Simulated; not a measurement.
# Formation energy and levels of the hydrogen on a lattice site H_O in SrO (Fm-3m), part 2 of 2

Wanted: the transition levels of a hydrogen on a lattice site in SrO (Fm-3m), from a cell of 54 host atoms with 1 O taken out and 1 H put in.

Place-levels on r2SCAN runs: charge-transition levels and formation energies with image-charge correction and potential alignment at the atomic sites; PAW set soft_1.

So far. Step 3 (place-levels, r2SCAN): Under r2SCAN the gap is 3.80 eV, (+2/+1) 0.00 (with band filling), (+1/0) 3.83 (outside the gap) (with band filling), (0/−1) 3.86 (outside the gap) (with band filling) eV.

## (3) place-levels, r2SCAN (continued)

Limit set by the element alone; other compounds of these elements are not counted. Chemical potentials from the elements' reference states: Sr 0.00 eV, O -5.95 eV, H 0.00 eV. Formation energies (Sr-rich), with the Fermi level at the valence top and at the conduction bottom (gap 3.80 eV):

```
charge  at valence top (eV)  at conduction bottom (eV)  correction included (eV)
    +2                -3.80                       3.79                     -0.06
    +1                -3.80                       0.00                      0.06
     0                 0.03                       0.03                     -0.13
    −1                 3.89                       0.09                     -0.30
```

| Fermi level (eV) | lowest formation energy (eV) |
| --- | --- |
| 0.00 | -3.80 |
| 0.35 | -3.46 |
| 0.69 | -3.11 |
| 1.04 | -2.77 |
| 1.38 | -2.42 |
| 1.73 | -2.08 |
| 2.07 | -1.73 |
| 2.42 | -1.38 |
| 2.76 | -1.04 |
| 3.11 | -0.69 |
| 3.45 | -0.35 |
| 3.80 | 0.00 |

## (4) Effect of the sampling

The relaxations' own energies give the levels at their sampling, for comparison.

Input file levels.relax_mesh.yaml:

```yaml
host:
  run: host.relax.run
  levels_from: { run: edges.relax.run }
states: [qm1.relax.run, q0_M1.relax.run, qp1.relax.run, qp2_M1.relax.run, qm1_M2.relax.run]
chemical_potentials:
  O:
    energy: -565.989614
    dataset: <sha256 of the dataset>
  H:
    energy: -15.945394
    dataset: "<sha256 of the dataset>"
```

Launch:

```bash
$ dft place-levels levels.relax_mesh.yaml -- --threads 4 --pin off --max-ram 15073MiB
```

Numbers of over 12 decimals in the logs are rounded to 6 here.

The program printed:

```text
(+2/+1) 0.001 eV beneath the valence edge (-0.161 eV without the band-filling correction), in the valence band
[...]
formation energy of charge +2: +2.101 eV with the Fermi level at the valence edge
formation energy of charge +1: +2.100 eV with the Fermi level at the valence edge
formation energy of charge 0: +5.943 eV with the Fermi level at the valence edge
formation energy of charge -1: +9.824 eV with the Fermi level at the valence edge
  edges by r2scan of host.levels_from (edges.relax.run), its mesh sampled to repeats of 32.84 Å (the valence edge +0.075 eV and the conduction edge -0.477 eV from those of the host's own run), gap 3.799 eV; the host is sampled to repeats of 10.95 Å
[... the lines on each state left out ...]
```

It took 0.16 s on 4 threads of Arm Neoverse V2, shared host.

Levels between neighbouring charges, in eV above the valence top:

```
                        gap (eV)  (+2/+1)  (+1/0)  (0/−1)
one point at (¼, ¼, ¼)      3.80     0.00    3.84    3.88
  a 2×2×2 shifted mesh      3.80     0.00    3.83    3.86
```

Going from one point at (¼, ¼, ¼) to a 2×2×2 shifted mesh moves formation energies against the elements by up to 0.05 eV; band-filling terms, which differ between samplings, are in these energies.

## (5) Placing the levels, PBEsol

PBEsol on the same structure is run to see how far the result rests on the functional, though not on the errors that semilocal functionals share; the sampling changes too, to one point at (¼, ¼, ¼), so differences hold both changes.

Input file qm1.pbesol/input.yaml:

```yaml
crystal:
  checkpoint: "../qm1.relax.run"
  host: checkpoint
total_charge: -1
basis:
  ecutwfc: 420
  xc_grid: 2
hamiltonian:
  xc: pbesol
  pseudopotentials: { kind: paw, paw: { folder: soft_1 }, xc_functional: pbe }
kpoints:
  mp_grid: { grid: [1, 1, 1], shift: [0.25, 0.25, 0.25] }
scf:
  occupations: { method: fermi_dirac, width: 0.01 }
  max_iter: 60
output:
  forces: true
  eigenvalues: true
  charged_corrections:
    epsilon: 3.86
    static_epsilon: 21.43
    defect_position: [0.666667, 0.666667, 0.333333]
checkpoint:
  write: "../qm1.pbesol.run"
  compress: false
  write_wavefunctions: false
  write_every: 100000
```

Wall time 17 s (4 threads); peak memory 1.5 GiB; 65 s of CPU time.

Input file levels.pbesol.yaml:

```yaml
host:
  run: host.pbesol.run
states: [qm1.pbesol.run, q0_M1.pbesol.run, qp1.pbesol.run, qp2_M1.pbesol.run, qm1_M2.pbesol.run]
geometry_from:
  qm1.pbesol.run: qm1.relax.run
  q0_M1.pbesol.run: q0_M1.relax.run
  qp1.pbesol.run: qp1.relax.run
  qp2_M1.pbesol.run: qp2_M1.relax.run
  qm1_M2.pbesol.run: qm1_M2.relax.run
chemical_potentials:
  O:
    energy: -558.291301
    dataset: <sha256 of the dataset>
  H:
    energy: -15.609228
    dataset: "<sha256 of the dataset>"
```

Launch:

```bash
$ dft place-levels levels.pbesol.yaml -- --threads 4 --pin off --max-ram 15073MiB
```

The program printed:

```text
[...]
formation energy of charge +2: +2.101 eV with the Fermi level at the valence edge
formation energy of charge +1: +2.101 eV with the Fermi level at the valence edge
formation energy of charge 0: +5.348 eV with the Fermi level at the valence edge
formation energy of charge -1: +8.647 eV with the Fermi level at the valence edge
  edges by pbesol, gap 3.197 eV; the host is sampled to repeats of 10.95 Å
[... the lines on each state left out ...]
```

Run time: 0.23 s. Hardware: 4 threads.

Under PBEsol the gap is 3.20 eV, (+2/+1) 0.00 (with band filling), (+1/0) 3.25 (outside the gap) (with band filling), (0/−1) 3.30 (outside the gap) (with band filling) eV.

## (6) The ladder

Levels between neighbouring charges, in eV above each run's own valence top:

```
                                        gap (eV)  (+2/+1)  (+1/0)  (0/−1)  CPU time a state at this stage (restarts are quicker than cold starts)
            r2SCAN, 2×2×2 shifted mesh      3.80     0.00    3.83    3.86                                                                  15 min
PBEsol on r2SCAN structures, (¼, ¼, ¼)      3.20     0.00    3.25    3.30                                                                 2.3 min
```

## (7) Results

- gap of the host: 3.80 eV (r2SCAN)
- level (plus 2/plus 1): 0.00 eV above the valence top (-0.21 eV above the valence top without the band-filling term)
- level (plus 1/0): 3.83 eV above the valence top, past the conduction bottom (3.96 eV above the valence top without the band-filling term)
- level (0/minus 1): 3.86 eV above the valence top, past the conduction bottom (4.12 eV above the valence top without the band-filling term)
- lowest of the charges placed, just above the valence top (0.02 eV): +1
- lowest of the charges placed, just below the conduction bottom (0.02 eV): +1
- lowest formation energy at mid-gap of the charges run, O-rich: 4.05 eV
- lowest formation energy at mid-gap of the charges run, Sr-rich: -1.90 eV

**Reading.** Of the charges placed (−1, 0, +1 and +2), +1 is the lowest from 0.02 eV above the valence top to 0.02 eV below the conduction bottom, a gap of 3.80 eV. States placed: +2 at 1 μB; +1 at 0 μB; 0 at 1 μB; −1 at 0 μB and 2 μB. Other spin states or structures, where not listed, weren't placed. The program finds carriers beyond a band edge of the host and adds a band-filling term at charge −1 (-0.39 eV), 0 (-0.13 eV) and +2 (-0.21 eV); steps to such a charge show no bound level, and a defect level inside a band would be read the same way. H is taken at its element; compounds, which aren't counted here, bound the chemical potentials and would shift these formation energies. The lowest formation energy (Sr-rich) is negative across the gap: either these chemical potentials lie beyond what competing compounds allow, or the charged defect would drive the Fermi level out of the gap. Going from one point at (¼, ¼, ¼) to a 2×2×2 shifted mesh moves formation energies against the elements by up to 0.05 eV; band-filling terms, which differ between samplings, are in these energies. The program doubts the alignment of potentials for at least one state, a sign that the cell is small. What this leaves open: r2SCAN makes the gap too small and tends to spread out bound carriers; where a gas molecule sets a chemical potential or the host's formation energy, its binding is uncorrected; force components of up to 0.15 eV/Å remain in a run at the final settings.

[Logs are printed without paths, hosts, clocks, repeated set-up lines and the standing remarks that a program may print on its own settings, such as how far it seeks lower states.]

[Hosts, paths, dates, database ids (printed as entryN), source tags and the programs' standing remarks are cut or masked in the printed files.]

[Where a table of states has a column of steps, it counts the stored structures, which are thinned; the runs took as many ionic steps or more.]

[A defect's name tells the site on which it was built; relaxed atoms can leave that site.]

[For some hosts the program warned that the k-mesh of the response run may be too coarse for force constants and the static dielectric constant; such warnings are not shown here.]
